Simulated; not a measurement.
## V_O in HfO2 (P2_1/c): charge-transition levels and formation energies

Charge states of V_O in HfO2 (P2_1/c), set against the band edges. Model: a cell of 192 host atoms with 1 O taken out.

Program: an electronic-structure code. Level of theory: place-levels on PBEsol runs: charge-transition levels and formation energies with image-charge correction and potential alignment at the atomic sites; PAW set soft_1. Results are calculated unless marked as measured.

### 1. The structure

The cell holds 191 atoms: 64 Hf and 127 O. Its edges and angles: a = 14.777 Å, b = 13.384 Å, c = 14.530 Å, α = 63.8°, β = 65.4°, γ = 61.9°. It derives from HfO2 (space group P2_1/c). Nearest the centre at fractional (0.517, 0.563, 0.402): Hf149 at 2.04 Å, Hf80 at 2.05 Å, Hf99 at 2.13 Å, O105 at 2.53 Å, O48 at 2.57 Å, O22 at 2.79 Å, O164 at 2.79 Å, O184 at 2.81 Å.

The host's dielectric constants go in as inputs: principal values (4.69, 5.07, 5.10) for the electrons alone, principal values (14.94, 18.84, 20.97) with the ions, computed on the host (DFPT, PBEsol).

The cell's shortest repeat is 13.4 Å.

### 2. Charge states

Levels follow from differences of total energies between charge states, each relaxed by itself.

Each atom starts 0.04 Å or so off its site in a random direction. Forces are taken at the zone centre alone. The cell holds 1 electron fewer than the neutral one, with a uniform background that keeps it neutral on the whole. The electron count is odd, so at least one spin is unpaired; this run locks the moment at 1 μB.

One state's input; the others differ in charge, spin, start and seed, and in occupations where the table says so.

qp1_M1.relax/input.yaml reads:

```yaml
crystal:
  lattice:
    - [-0.8781789, 5.17752983, 5.19733742]
    - [4.21788399, 0.0, 5.19568746]
    - [5.0960629, 5.17752983, -0.00164996]
  atoms:
    - { symbol: Hf, position: [0.444027, 0.26416, 0.012995] }
    - { symbol: Hf, position: [0.944027, 0.76416, 0.512995] }
    - { symbol: Hf, position: [0.012995, 0.778818, 0.944027] }
    - { symbol: Hf, position: [0.512995, 0.278818, 0.444027] }
    - { symbol: Hf, position: [0.055973, 0.23584, 0.487005] }
    - { symbol: Hf, position: [0.555973, 0.73584, 0.987005] }
    - { symbol: Hf, position: [0.487005, 0.721182, 0.555973] }
    - { symbol: Hf, position: [0.987005, 0.221182, 0.055973] }
    - { symbol: O, position: [0.137343, 0.842678, 0.604453] }
    - { symbol: O, position: [0.637343, 0.342678, 0.104453] }
    - { symbol: O, position: [0.104453, 0.415525, 0.137343] }
    - { symbol: O, position: [0.604453, 0.915525, 0.637343] }
    - { symbol: O, position: [0.362657, 0.657322, 0.895547] }
    - { symbol: O, position: [0.862657, 0.157322, 0.395547] }
    - { symbol: O, position: [0.395547, 0.084475, 0.362657] }
    - { symbol: O, position: [0.895547, 0.584475, 0.862657] }
    - { symbol: O, position: [0.303477, 0.037306, 0.033989] }
    - { symbol: O, position: [0.803477, 0.537306, 0.533989] }
    - { symbol: O, position: [0.033989, 0.125228, 0.803477] }
    - { symbol: O, position: [0.533989, 0.625228, 0.303477] }
    - { symbol: O, position: [0.196523, 0.462694, 0.466011] }
    - { symbol: O, position: [0.696523, 0.962694, 0.966011] }
    - { symbol: O, position: [0.466011, 0.374772, 0.696523] }
    - { symbol: O, position: [0.966011, 0.874772, 0.196523] }
  supercell: [2, 2, 2]
  defects: [{ vacancy: 162 }]
total_charge: 1
basis:
  ecutwfc: 420
  xc_grid: 2
hamiltonian:
  xc: pbesol
  pseudopotentials: { kind: paw, paw: { folder: soft_1 }, xc_functional: pbe }
kpoints:
  mp_grid: { grid: [1, 1, 1] }
magnetization:
  spin_polarized: true
  initial_magnetization: 1
  spin_locking: { lock_magnetization: hard }
scf:
  occupations: { method: fixed }
  max_iter: 80
output:
  forces: true
  charged_corrections:
    epsilon: [[5.04, 0.0, 0.14], [0.0, 5.07, 0.0], [0.14, 0.0, 4.75]]
    static_epsilon: [[20.65, 0.0, 1.35], [0.0, 18.84, 0.0], [1.35, 0.0, 15.26]]
    defect_position: [0.516995, 0.562614, 0.401739]
relax:
  f_tol: 0.02
  max_steps: 60
  random_displacement: { amplitude: 0.04, seed: 4714 }
checkpoint:
  write: "../qp1_M1.relax.run"
  compress: false
  write_wavefunctions: true
  write_every: 100000
```

Run with:

```sh
dft run input.yaml --threads 32 --pin off --max-ram 84787MiB --backend cuda --events-out ev --progress --plain --runs-dir out --max-vram 78GiB
```

The energy is taken again at one point at (¼, ¼, ¼), on the same structure.

The run of this state that the levels use, under PBEsol:

qp1_M1.quarter/input.yaml reads:

```yaml
crystal:
  checkpoint: "../qp1_M1.relax.run"
  host: checkpoint
total_charge: 1
basis:
  ecutwfc: 420
  xc_grid: 2
hamiltonian:
  xc: pbesol
  pseudopotentials: { kind: paw, paw: { folder: soft_1 }, xc_functional: pbe }
kpoints:
  mp_grid: { grid: [1, 1, 1], shift: [0.25, 0.25, 0.25] }
magnetization:
  spin_polarized: true
  initial_magnetization: 1
  spin_locking: { lock_magnetization: hard }
scf:
  occupations: { method: fixed }
  max_iter: 80
output:
  forces: true
  charged_corrections:
    epsilon: [[5.04, 0.0, 0.14], [0.0, 5.07, 0.0], [0.14, 0.0, 4.75]]
    static_epsilon: [[20.65, 0.0, 1.35], [0.0, 18.84, 0.0], [1.35, 0.0, 15.26]]
    defect_position: [0.516995, 0.562614, 0.401739]
  eigenvalues: true
  eigenstates: { localisation: true }
  efg: {}
checkpoint:
  read: "../qp1_M1.relax.run"
  write: "../qp1_M1.quarter.run"
  compress: false
  write_wavefunctions: false
  write_every: 100000
```

Relaxations under PBEsol at the zone centre alone; times on 1 × NVIDIA GB200 with 32 threads of Arm Neoverse V2, shared host:

| charge | moment (μB) | occupations | outcome | steps | largest displacement against the far atoms (Å) | time |
| --- | --- | --- | --- | --- | --- | --- |
| 0 | 0 | fixed | converged | 7 | 0.07 | 12 s |
| +1 | 1 | fixed | converged | 5 | 0.17 | 14 s |

Single points under PBEsol at one point at (¼, ¼, ¼); times on 1 × NVIDIA GB200 with 32 threads of Arm Neoverse V2, shared host:

| charge | moment (μB) | occupations | outcome | time |
| --- | --- | --- | --- | --- |
| 0 | 0 | fixed | converged | 6.4 s |
| +1 | 1 | fixed | converged | 17 s |

Distances (Å) from the ideal centre to the nearest atoms after relaxation with PBEsol:

| charge | moment (μB) | 1. | 2. | 3. | 4. | 5. | 6. |
| --- | --- | --- | --- | --- | --- | --- | --- |
| 0 | 0 | Hf 1.98 | Hf 2.03 | Hf 2.14 | O 2.47 | O 2.52 | O 2.72 |
| +1 | 1 | Hf 2.13 | Hf 2.15 | Hf 2.21 | O 2.36 | O 2.50 | O 2.66 |

### 3. Placing the levels, PBEsol, the zone centre alone

qp1_M1.gamma/input.yaml, as its differences from qp1_M1.quarter/input.yaml of step 2:

```diff
@@ -11,3 +11,3 @@
 kpoints:
-  mp_grid: { grid: [1, 1, 1], shift: [0.25, 0.25, 0.25] }
+  mp_grid: { grid: [1, 1, 1] }
 magnetization:
@@ -26,7 +26,5 @@
   eigenvalues: true
-  eigenstates: { localisation: true }
-  efg: {}
 checkpoint:
   read: "../qp1_M1.relax.run"
-  write: "../qp1_M1.quarter.run"
+  write: "../qp1_M1.gamma.run"
   compress: false
```

Wall time 3.3 s (1 × NVIDIA GB200 with 32 threads of Arm Neoverse V2, shared host); peak memory 2.8 GiB; 9.5 s of CPU time.

levels.gamma.yaml reads:

```yaml
host:
  run: host.gamma.run
states: [q0.gamma.run, qp1_M1.gamma.run]
geometry_from:
  q0.gamma.run: q0.relax.run
  qp1_M1.gamma.run: qp1_M1.relax.run
  host.gamma.run: host.relax.run
chemical_potentials:
  O:
    energy: -558.291301
    dataset: <sha256 of the dataset>
```

Run with:

```sh
dft place-levels levels.gamma.yaml -- --threads 32 --pin off --max-ram 84787MiB --backend cuda --max-vram 78GiB
```

Numbers of over 12 decimals in the logs are rounded to 6 here.

The log of the run:

```text
(+1/0) 2.997 eV above the valence edge, 0.973 eV under the conduction edge
formation energy of charge +1: +3.493 eV with the Fermi level at the valence edge
formation energy of charge 0: +6.489 eV with the Fermi level at the valence edge
  edges by pbesol, gap 3.969 eV; the host is sampled to repeats of 13.38 Å
[... the lines on each state left out ...]
```

Wall time 0.22 s (32 threads).

Under PBEsol the gap is 3.97 eV, (+1/0) 3.00 eV.

### 4. Levels against the band edges, PBEsol, one point at (¼, ¼, ¼)

A charged cell interacts with its images and the background, and its potential has another zero than the host's. place-levels removes the first by a point-charge model, screened by the static dielectric constant since the ions have relaxed around the charge, and the second by comparing potentials at atoms far from the defect.

The host is a run of the defect-free crystal in the same cutoffs, grids and k-points, so that basis and sampling errors cancel in part in the differences. The host is run in a cell of 24 atoms on a matching mesh. Its band edges are searched through the zone by a band path, so the gap is smaller than, or equal to, that on the mesh. Chemical potentials are energies per atom of O (O2 molecule), run with the same functional and cutoff.

levels.quarter.yaml reads:

```yaml
host:
  run: host.quarter.run
states: [q0.quarter.run, qp1_M1.quarter.run]
geometry_from:
  q0.quarter.run: q0.relax.run
  qp1_M1.quarter.run: qp1_M1.relax.run
  host.quarter.run: host.relax.run
chemical_potentials:
  O:
    energy: -558.291301
    dataset: <sha256 of the dataset>
```

Run with:

```sh
dft place-levels levels.quarter.yaml -- --threads 32 --pin off --max-ram 84787MiB --backend cuda --max-vram 78GiB
```

The log of the run:

```text
(+1/0) 2.999 eV above the valence edge, 0.970 eV under the conduction edge
formation energy of charge +1: +3.494 eV with the Fermi level at the valence edge
formation energy of charge 0: +6.493 eV with the Fermi level at the valence edge
  edges by pbesol, gap 3.969 eV; the host is sampled to repeats of 14.53 Å
  the defect's cells are sampled to repeats of 14.53 Å, like sampling
  charge +1: -1069919.3997 eV with its correction of +0.042 eV, at epsilon [[20.65, 0, 1.35], [0, 18.84, 0], [1.35, 0, 15.26]], aligned at sites: -0.0458 eV, mean over 84 atomic sites at or beyond 6.69 Å from the defect at [0.5170, 0.5626, 0.4017], with [...]
  charge 0: +0.000 eV for its dipole among its images, +0.000 omitted
  of states[1] (qp1_M1.quarter.run): how wide its charge is, is not read beside other atoms or cores, and a band state would take no correction. [...]
```

Elapsed: 0.23 s, on 32 threads.

Under PBEsol the gap is 3.97 eV, (+1/0) 3.00 eV; the stage before (PBEsol, at other k-points) gave a gap of 3.97 eV and levels within 0.00 eV of these.

Levels between the charges placed, in eV above the valence top:

|  | gap (eV) | (+1/0) |
| --- | --- | --- |
| PBEsol | 3.97 | 3.00 |

Corrections by state:

| charge | moment (μB) | image terms and alignment (eV) | band filling (eV) | ε used | over the lowest of its charge, as the program ranks them, band filling apart (eV) |
| --- | --- | --- | --- | --- | --- |
| +1 | 1.0 | 0.042 | - | principal values (14.94, 18.84, 20.97) | 0.000 |
| 0 | 0.0 | 0.000 | - | - | 0.000 |

From the program's caveats on the states, each cut to its opening words:

- charge +1 (1 μB): how wide its charge is, is not read beside other atoms or cores, and a band state would take no correction
- charge +1 (1 μB): flagged: stability check not made

Chemical potentials of the elements' reference phases, run alike. Formation energy by charge state (elemental references; gap 3.97 eV):

| charge | at valence top (eV) | at conduction bottom (eV) | correction included (eV) |
| --- | --- | --- | --- |
| +1 | 3.49 | 7.46 | 0.04 |
| 0 | 6.49 | 6.49 | 0.00 |

(Fermi level (eV), lowest formation energy (eV)): (0.00, 3.49), (0.36, 3.85), (0.72, 4.21), (1.08, 4.58), (1.44, 4.94), (1.80, 5.30), (2.17, 5.66), (2.53, 6.02), (2.89, 6.38), (3.25, 6.49), (3.61, 6.49), (3.97, 6.49)

### 5. Cost and result

Levels between neighbouring charges, in eV above each run's own valence top:

|  | gap (eV) | (+1/0) | GPU time a state at this stage (restarts are quicker than cold starts) |
| --- | --- | --- | --- |
| PBEsol, zone centre alone | 3.97 | 3.00 | 2.8 s |
| PBEsol, (¼, ¼, ¼) | 3.97 | 3.00 | 12 s |

### 6. Results

```yaml
gap_of_the_host: 3.97 eV (PBEsol)
level_plus_1_over_0: 3.00 eV above the valence top
lowest_of_the_charges_placed_just_above_the_valence_top_0p02_ev: +1
lowest_of_the_charges_placed_just_below_the_conduction_bottom_0p02_ev: 0
lowest_formation_energy_at_mid_gap_of_the_charges_run_elemental_references: 5.48 eV
```

**Reading.** Of the charges placed (0 and +1), the lowest changes at 3.00 eV (+1/0) above the valence top, in a gap of 3.97 eV. Charges above +1 and below 0 were not placed, so these runs say nothing of levels that involve them. States placed: +1 at 1 μB; 0 at 0 μB. Other spin states or structures, where not listed, weren't placed. Keep in mind: one k-point off the zone centre stands for the whole zone; PBEsol makes the gap too small and tends to spread out bound carriers; where a gas molecule sets a chemical potential or the host's formation energy, its binding is uncorrected; spin–orbit coupling, which can matter with heavy atoms, is left out.

[Logs are printed without paths, hosts, clocks, repeated set-up lines and the standing remarks that a program may print on its own settings, such as how far it seeks lower states.]

[Hosts, paths, dates, database ids (printed as entryN), source tags and the programs' standing remarks are cut or masked in the printed files.]

[Where a table of states has a column of steps, it counts the stored structures, which are thinned; the runs took as many ionic steps or more.]

[A defect's name tells the site on which it was built; relaxed atoms can leave that site.]

[For some hosts the program warned that the k-mesh of the response run may be too coarse for force constants and the static dielectric constant; such warnings are not shown here.]
